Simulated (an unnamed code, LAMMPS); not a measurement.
**Charge trapping in a frame of amorphous poly(phenylene vinylene) with methane (capped chains of 2 units) from 250 K (138 atoms)**

Does an extra electron or hole in a frame of amorphous poly(phenylene vinylene) with methane (capped chains of 2 units) from 250 K (138 atoms) stay spread out, or do the atoms trap it?

Calculated with the unnamed code; Kohn-Sham DFT, RPBE+D3(BJ), PAW (set soft_2), plane waves.

**1. Starting point**

The cell holds 138 atoms: 60 C and 78 H. Its edges and angles: a = 11.299 Å, b = 11.299 Å, c = 11.299 Å, α = 90.0°, β = 90.0°, γ = 90.0°. 3 poly(phenylene vinylene) chains of 2 units with methyl end groups, 6 methane placed at random, at 0.92 g/cm³; overlaps pushed apart, then 20 ps at 800 K with MMFF94 bonds, angles, torsions, charges and radii (Halgren, J. Comput. Chem. 17, 490 (1996)) in harmonic and 12-6 forms. Snapshot after 30 ps at 250 K and fixed volume.

Limits known from the start: The network of contacts between molecules at the start is that of the classical potential that made the cell, and needn't be the one that DFT or experiment would give. Only the Γ point is sampled, in a cell whose shortest periodic width is 11 Å.

**2. Single point at the start**

A single point comes first, to see the forces before anything moves.

File input.yaml:

```yaml
crystal:
  lattice:
    - [11.29937, 0.0, 0.0]
    - [0.0, 11.29937, 0.0]
    - [0.0, 0.0, 11.29937]
  atoms:
    - { symbol: C, position: [0.93048, 0.51854, 0.97401] }
    - { symbol: C, position: [0.9755, 0.44605, 0.07822] }
    - { symbol: C, position: [0.98921, 0.51283, 0.18094] }
    - { symbol: C, position: [0.03444, 0.45671, 0.28216] }
    - { symbol: C, position: [0.05076, 0.33256, 0.27995] }
    - { symbol: C, position: [0.03977, 0.27244, 0.17289] }
    - { symbol: C, position: [0.99582, 0.32943, 0.07214] }
    - { symbol: C, position: [0.08287, 0.26541, 0.38545] }
    - { symbol: C, position: [0.14262, 0.31466, 0.477] }
    - { symbol: C, position: [0.17022, 0.26729, 0.59053] }
    - { symbol: C, position: [0.24769, 0.31941, 0.66523] }
    - { symbol: C, position: [0.26485, 0.27628, 0.77606] }
    - { symbol: C, position: [0.21618, 0.17116, 0.81552] }
    - { symbol: C, position: [0.14335, 0.11679, 0.73221] }
    - { symbol: C, position: [0.11326, 0.16561, 0.62538] }
    - { symbol: C, position: [0.22627, 0.12462, 0.93855] }
    - { symbol: C, position: [0.31263, 0.16446, 0.00878] }
    - { symbol: C, position: [0.33148, 0.1096, 0.12363] }
    - { symbol: H, position: [0.95648, 0.46628, 0.8956] }
    - { symbol: H, position: [0.8369, 0.54001, 0.97339] }
    - { symbol: H, position: [0.97194, 0.60694, 0.96065] }
    - { symbol: H, position: [0.96848, 0.60801, 0.18184] }
    - { symbol: H, position: [0.03872, 0.50967, 0.36296] }
    - { symbol: H, position: [0.06092, 0.18401, 0.16933] }
    - { symbol: H, position: [0.98428, 0.28555, 0.98756] }
    - { symbol: H, position: [0.04784, 0.17687, 0.38651] }
    - { symbol: H, position: [0.15775, 0.40752, 0.46509] }
    - { symbol: H, position: [0.28955, 0.40044, 0.63541] }
    - { symbol: H, position: [0.31499, 0.33225, 0.83943] }
    - { symbol: H, position: [0.10599, 0.03121, 0.76009] }
    - { symbol: H, position: [0.04661, 0.11801, 0.57706] }
    - { symbol: H, position: [0.17713, 0.04685, 0.9644] }
    [... 100 atom lines left out ...]
    - { symbol: H, position: [0.19888, 0.56469, 0.79317] }
    - { symbol: C, position: [0.38726, 0.38863, 0.34472] }
    - { symbol: H, position: [0.46336, 0.37472, 0.28589] }
    - { symbol: H, position: [0.40591, 0.32704, 0.41492] }
    - { symbol: H, position: [0.30541, 0.36066, 0.30621] }
    - { symbol: H, position: [0.38815, 0.47641, 0.38242] }
kpoints:
  mp_grid: { grid: [1, 1, 1] }
hamiltonian:
  xc: rpbe
  dispersion: d3bj
scf:
  occupations: { method: fermi_dirac, width: 0.025 }
output:
  forces: true
```

On the command line:

```
$ dft run input.yaml --threads 4 --pin off --max-ram 8192MiB --backend cpu --events-out ev --progress --plain --runs-dir out
```

Numbers of over 12 decimals in the logs are rounded to 6 here.

The program printed:

```text
[...]
Pseudopotentials: kind: paw
Pseudopotential: C, paw, valence charge 4, recommended cutoff 420 eV (normal), C.paw
Pseudopotential: H, paw, valence charge 1, recommended cutoff 420 eV (normal), H.paw
[... 5 lines on functional and potentials left out ...]
Crystal: 138 atoms, lattice volume = 1442.656 Å³
Basis set: ecut = 420 eV, 28257 PW (Γ), exchange–correlation on 160×160×160 points (8 copies of the dense FFT grid, shifted against one another)
Bands: 297, of which v1, the nominal top of the filled ones, is band 159 counted from 1 (158 counted from 0)
Symmetry: 1 space group operations
Space group: P1 (ITA 1), of the structure as read, at distance tolerance 1.1e-4 Å
k-points: 1
[... 6 lines on functional and potentials left out ...]
Initial density: superposition of atomic densities (neutral atoms: chi_scale 0, normalization atom), corrected by the library's trained network
Initial wavefunctions: pseudopotential atomic-orbital guess
[...]
SCF iter   1: F=—  HF=-16412.058665 eV  |F-HF|=—  |Δ(HF+E_count)|=         —  Δρ=5.65e-3  dr2=4.24e-1  ethr=1.77e-3  ⟨swp⟩=6.0  Hψ=1384  notcnv=0  defer=51
preconditioner: auto → Resta (q_TF=auto, 2.120 Å⁻¹)  ε∞=2.3  [insulator: Δε(μ)=2.432 eV  Ē_g=15.262 eV  σ=0.025 eV  W_gap=1.00  n_scr=250 (ndim 8)  ℏωp=17.4 eV  f_vac=0.200  D(μ)=0.00/eV (n_scr^D=0)  ε∞_Penn≈2.3]
SCF iter   2: F=—  HF=-16412.023469 eV  |F-HF|=—  |Δ(HF+E_count)|=   3.52e-2  Δρ=2.83e-3  dr2=9.71e-2  ethr=1.33e-4  ⟨swp⟩=3.0  Hψ=507  notcnv=0  defer=132
SCF iter   3: F=—  HF=-16412.028900 eV  |F-HF|=—  |Δ(HF+E_count)|=   5.43e-3  Δρ=8.83e-4  dr2=1.70e-2  ethr=3.05e-5  ⟨swp⟩=3.0  Hψ=296  notcnv=0  defer=19
automatic band count: iteration 3 solves 184 bands in place of 297: the levels show a gap, and the empty bands left out lie too high to hold charge; the band table lists the bands solved (type scf.n_extra_bands for more)
SCF iter   4: F=—  HF=-16412.025510 eV  |F-HF|=—  |Δ(HF+E_count)|=   3.39e-3  Δρ=2.69e-4  dr2=1.23e-3  ethr=5.34e-6  ⟨swp⟩=2.0  Hψ=324  notcnv=0  defer=19
SCF iter   5: F=—  HF=-16412.025057 eV  |F-HF|=—  |Δ(HF+E_count)|=   4.53e-4  Δρ=1.16e-4  dr2=2.36e-4  ethr=3.85e-7  ⟨swp⟩=2.0  Hψ=317  notcnv=0  defer=19
SCF iter   6: F=—  HF=-16412.024918 eV  |F-HF|=—  |Δ(HF+E_count)|=   1.39e-4  Δρ=3.84e-5  dr2=2.98e-5  ethr=7.43e-8  ⟨swp⟩=2.0  Hψ=317  notcnv=0  defer=19
SCF iter   7: F=—  HF=-16412.023696 eV  |F-HF|=—  |Δ(HF+E_count)|=   1.22e-3  Δρ=1.29e-5  dr2=3.08e-6  ethr=9.37e-9  ⟨swp⟩=2.0  Hψ=343  notcnv=0  defer=19
SCF iter   8: F=—  HF=-16412.023696 eV  |F-HF|=—  |Δ(HF+E_count)|=   3.15e-7  Δρ=4.03e-6  dr2=3.97e-7  ethr=9.68e-10  ⟨swp⟩=2.0  Hψ=313  notcnv=0  defer=19
SCF iter   9: F=-16412.023696 eV  HF=-16412.023696 eV  |F-HF|=5.94e-8  |Δ(HF+E_count)|=   2.16e-9  Δρ=1.98e-6  dr2=8.74e-8  ethr=3.14e-11  ⟨swp⟩=5.0  Hψ=657  notcnv=0
SCF 1 converged in 9 iterations: F = -16412.023696 eV  dr2 = 8.74e-8
[...]
SCF converged after 9 iterations
Free energy (F): -16412.023696 eV
Harris-Foulkes:  -16412.023696 eV  (|F-HF|=5.94e-8)
Internal energy: -16412.023696 eV  (E = F + TS)
E sigma→0 (E₀):  -16412.023696 eV
Fermi energy:    1.201251 eV
--- Per-component energies (eV) ---
[...]
Σ components = -16412.023696   (vs F -16412.023696, Δ=0.00e0)
--- Forces (eV/Å), atoms counted from 1 ---
  atom   1  C      0.99593337    -0.37422145    -1.09306236
  atom   2  C     -1.59316615     4.23017476    -0.80276731
  atom   3  C      0.93017871    -0.39922639     1.31877724
  atom   4  C     -1.13544417     0.45913201    -0.41584979
[...]
atom 138  H     -0.18687593     0.52898431    -0.08980712
  max |Σ_I F_I| component: 1.37e-4 eV/Å
```

Elapsed: 4.4 s, on 4 threads of INTEL XEON PLATINUM 8581C at 2.30GHz (Emerald Rapids), shared host; peak memory 1.6 GiB.

In the SCF lines HF is the Harris–Foulkes energy and dr2 the Hartree energy of the density residual, in eV; the loop may stop once dr2 is under the threshold and the program's other checks hold. Hψ counts applications of the Hamiltonian.

The r.m.s. force at the start is 0.88 eV/Å.

**3. Relaxation**

With the cell held, the atoms are moved downhill towards a nearby minimum.

File input.yaml:

```yaml
crystal:
  lattice:
    - [11.29937, 0.0, 0.0]
    - [0.0, 11.29937, 0.0]
    - [0.0, 0.0, 11.29937]
  atoms:
    [... the 138 atom lines of step 2 ...]
kpoints:
  mp_grid: { grid: [1, 1, 1] }
hamiltonian:
  xc: rpbe
  dispersion: d3bj
scf:
  occupations: { method: fermi_dirac, width: 0.025 }
output:
  forces: true
relax:
  f_tol: 0.05
  max_steps: 120
```

The program printed:

```text
[...]
Crystal: 138 atoms, lattice volume = 1442.656 Å³
Basis set: ecut = 420 eV, 28257 PW (Γ), exchange–correlation on 160×160×160 points (8 copies of the dense FFT grid, shifted against one another)
Bands: 297, of which v1, the nominal top of the filled ones, is band 159 counted from 1 (158 counted from 0)
Symmetry: 1 space group operations
[...]
k-points: 1
[...]
SCF iter   1: F=—  HF=-16412.058664 eV  |F-HF|=—  |Δ(HF+E_count)|=         —  Δρ=5.65e-3  dr2=4.24e-1  ethr=1.77e-3  ⟨swp⟩=6.0  Hψ=1384  notcnv=0  defer=51
[...]
SCF iter   6: F=—  HF=-16412.023705 eV  |F-HF|=—  |Δ(HF+E_count)|=   1.20e-4  Δρ=3.85e-5  dr2=3.04e-5  ethr=7.38e-8  ⟨swp⟩=2.0  Hψ=317  notcnv=0  defer=132
SCF iter   7: F=-16412.023694 eV  HF=-16412.023696 eV  |F-HF|=1.60e-6  |Δ(HF+E_count)|=   9.44e-6  Δρ=1.26e-5  dr2=3.07e-6  ethr=9.57e-9  ⟨swp⟩=3.0  Hψ=619  notcnv=0
SCF 1 converged in 7 iterations: F = -16412.023694 eV  dr2 = 3.07e-6
[...]
relax step   1: F+E_penalty+E_count = -16412.02369435 eV  Δ(F+E_penalty+E_count) = +0.000e0 eV  max|allowed force component| = 4.230e0 eV/Å  Δτ_max = 0.0000 Å  (7 SCF iters, dr2 threshold 6.25e-5 eV, accepted)
[...]
relax step   2: F+E_penalty+E_count = -16416.12852719 eV  Δ(F+E_penalty+E_count) = -4.105e0 eV  max|allowed force component| = 1.557e0 eV/Å  Δτ_max = 0.1989 Å  (6 SCF iters, dr2 threshold 1.00e-4 eV, accepted)
[...]
relax step   3: F+E_penalty+E_count = -16417.01852672 eV  Δ(F+E_penalty+E_count) = -8.900e-1 eV  max|allowed force component| = 4.376e-1 eV/Å  Δτ_max = 0.1956 Å  (6 SCF iters, dr2 threshold 1.00e-4 eV, accepted)
relax step   4: F+E_penalty+E_count = -16417.25841050 eV  Δ(F+E_penalty+E_count) = -2.399e-1 eV  max|allowed force component| = 4.223e-1 eV/Å  Δτ_max = 0.1944 Å  (7 SCF iters, dr2 threshold 1.51e-5 eV, accepted)
relax step   5: F+E_penalty+E_count = -16417.39470001 eV  Δ(F+E_penalty+E_count) = -1.363e-1 eV  max|allowed force component| = 3.663e-1 eV/Å  Δτ_max = 0.1977 Å  (7 SCF iters, dr2 threshold 1.41e-5 eV, accepted)
relax step   6: F+E_penalty+E_count = -16417.48369312 eV  Δ(F+E_penalty+E_count) = -8.899e-2 eV  max|allowed force component| = 1.863e-1 eV/Å  Δτ_max = 0.1950 Å  (6 SCF iters, dr2 threshold 1.00e-4 eV, accepted)
relax step   7: F+E_penalty+E_count = -16417.55405926 eV  Δ(F+E_penalty+E_count) = -7.037e-2 eV  max|allowed force component| = 2.528e-1 eV/Å  Δτ_max = 0.1950 Å  (7 SCF iters, dr2 threshold 8.98e-6 eV, accepted)
relax step   8: F+E_penalty+E_count = -16417.60341438 eV  Δ(F+E_penalty+E_count) = -4.936e-2 eV  max|allowed force component| = 2.255e-1 eV/Å  Δτ_max = 0.1950 Å  (7 SCF iters, dr2 threshold 1.65e-5 eV, accepted)
relax step   9: F+E_penalty+E_count = -16417.63838967 eV  Δ(F+E_penalty+E_count) = -3.498e-2 eV  max|allowed force component| = 1.782e-1 eV/Å  Δτ_max = 0.1951 Å  (6 SCF iters, dr2 threshold 4.05e-5 eV, accepted)
relax step  10: F+E_penalty+E_count = -16417.66209127 eV  Δ(F+E_penalty+E_count) = -2.370e-2 eV  max|allowed force component| = 2.972e-1 eV/Å  Δτ_max = 0.1982 Å  (7 SCF iters, dr2 threshold 1.98e-5 eV, accepted)
relax step  11: F+E_penalty+E_count = -16417.67382269 eV  Δ(F+E_penalty+E_count) = -1.173e-2 eV  max|allowed force component| = 4.279e-1 eV/Å  Δτ_max = 0.1736 Å  (6 SCF iters, dr2 threshold 5.51e-5 eV, accepted)
relax step  12: F+E_penalty+E_count = -16417.69710228 eV  Δ(F+E_penalty+E_count) = -2.328e-2 eV  max|allowed force component| = 1.837e-1 eV/Å  Δτ_max = 0.1226 Å  (5 SCF iters, dr2 threshold 1.00e-4 eV, accepted)
relax step  13: F+E_penalty+E_count = -16417.70826492 eV  Δ(F+E_penalty+E_count) = -1.116e-2 eV  max|allowed force component| = 1.219e-1 eV/Å  Δτ_max = 0.2000 Å  (6 SCF iters, dr2 threshold 6.23e-6 eV, accepted)
relax step  14: F+E_penalty+E_count = -16417.72303112 eV  Δ(F+E_penalty+E_count) = -1.477e-2 eV  max|allowed force component| = 2.923e-2 eV/Å  Δτ_max = 0.0779 Å  (7 SCF iters, dr2 threshold 2.74e-6 eV, accepted)
relax step  15: F+E_penalty+E_count = -16417.72303128 eV  Δ(F+E_penalty+E_count) = -1.611e-7 eV  max|allowed force component| = 2.917e-2 eV/Å  Δτ_max = 0.0000 Å  (3 SCF iters, accepted)
relax step  16: F+E_penalty+E_count = -16417.72492038 eV  Δ(F+E_penalty+E_count) = -1.889e-3 eV  max|allowed force component| = 4.789e-1 eV/Å  Δτ_max = 0.1977 Å  (9 SCF iters, accepted)
relax step  17: F+E_penalty+E_count = -16417.73898253 eV  Δ(F+E_penalty+E_count) = -1.406e-2 eV  max|allowed force component| = 1.327e-1 eV/Å  Δτ_max = 0.0479 Å  (5 SCF iters, dr2 threshold 1.00e-4 eV, accepted)
relax step  18: F+E_penalty+E_count = -16417.69884491 eV  Δ(F+E_penalty+E_count) = +4.014e-2 eV  max|allowed force component| = 7.060e-1 eV/Å  Δτ_max = 0.0652 Å  (8 SCF iters, rejected (line search))
relax step  19: F+E_penalty+E_count = -16417.74299386 eV  Δ(F+E_penalty+E_count) = -4.011e-3 eV  max|allowed force component| = 1.563e-2 eV/Å  Δτ_max = 0.0315 Å  (8 SCF iters, accepted)
relax step  20: F+E_penalty+E_count = -16417.74871417 eV  Δ(F+E_penalty+E_count) = -5.720e-3 eV  max|allowed force component| = 4.567e-2 eV/Å  Δτ_max = 0.0977 Å  (8 SCF iters, accepted)
relax step  21: F+E_penalty+E_count = -16417.75460498 eV  Δ(F+E_penalty+E_count) = -5.891e-3 eV  max|allowed force component| = 1.174e-1 eV/Å  Δτ_max = 0.1463 Å  (9 SCF iters, accepted)
relax step  22: F+E_penalty+E_count = -16417.75587243 eV  Δ(F+E_penalty+E_count) = -1.267e-3 eV  max|allowed force component| = 2.530e-1 eV/Å  Δτ_max = 0.1569 Å  (6 SCF iters, dr2 threshold 1.38e-5 eV, accepted)
relax step  23: F+E_penalty+E_count = -16417.76040165 eV  Δ(F+E_penalty+E_count) = -4.529e-3 eV  max|allowed force component| = 1.427e-1 eV/Å  Δτ_max = 0.0529 Å  (4 SCF iters, dr2 threshold 6.40e-5 eV, accepted)
relax step  24: F+E_penalty+E_count = -16417.76118613 eV  Δ(F+E_penalty+E_count) = -7.845e-4 eV  max|allowed force component| = 1.495e-1 eV/Å  Δτ_max = 0.0545 Å  (6 SCF iters, dr2 threshold 6.48e-6 eV, accepted)
relax step  25: F+E_penalty+E_count = -16417.76521003 eV  Δ(F+E_penalty+E_count) = -4.024e-3 eV  max|allowed force component| = 5.587e-2 eV/Å  Δτ_max = 0.0482 Å  (6 SCF iters, dr2 threshold 7.11e-6 eV, accepted)
[...]
relax step  26: F+E_penalty+E_count = -16417.76778919 eV  Δ(F+E_penalty+E_count) = -2.579e-3 eV  max|allowed force component| = 4.266e-2 eV/Å  Δτ_max = 0.0794 Å  (8 SCF iters, accepted)
SCF converged after 8 iterations
Free energy (F): -16417.767789 eV
[...]
Internal energy: -16417.767789 eV  (E = F + TS)
E sigma→0 (E₀):  -16417.767789 eV
Fermi energy:    1.219501 eV
[...]
Σ components = -16417.767789   (vs F -16417.767789, Δ=0.00e0)
--- Forces (eV/Å), atoms counted from 1 ---
  atom   1  C     -0.00258217    -0.00130353    -0.00347502
  atom   2  C     -0.00063718     0.00320109     0.00259250
  atom   3  C      0.00203111    -0.00570576    -0.00452502
  atom   4  C      0.00058478    -0.00378308     0.00153396
[...]
atom 138  H      0.00290181    -0.02278648    -0.00580752
  max |Σ_I F_I| component: 9.59e-5 eV/Å
--- Relaxed structure (26 steps of the walk, 25 accepted, 0 SCFs on fresh bases) ---
  F+E_penalty+E_count = -16417.76778919 eV   max|allowed force component| = 4.266e-2 eV/Å
  atoms:
    - { symbol: C, position: [0.925682, 0.509382, 0.942222] }
    - { symbol: C, position: [0.963694, 0.455477, 0.057987] }
    - { symbol: C, position: [0.987394, 0.526214, 0.157331] }
    - { symbol: C, position: [0.020478, 0.476286, 0.265102] }
[...]
- { symbol: H, position: [0.372791, 0.515192, 0.373847] }
```

Run time: 93 s. Hardware: 4 threads; peak memory 1.6 GiB.

The relaxation converged after 26 steps, 5.74 eV below its start, with a largest force component of 0.043 eV/Å.

(Continued in part 2 of 4.)

[Logs are printed without paths, hosts, clocks, repeated set-up lines and the standing remarks that a program may print on its own settings, such as how far it seeks lower states.]

[Hosts, paths, dates, database ids (printed as entryN), source tags and the programs' standing remarks are cut or masked in the printed files.]

[The MMFF94 radii named for the starting cell were scaled by 0.96; in molecules described by MMFF94, hydrogen bound to N, O or S took a small fixed 12-6 site in their place.]
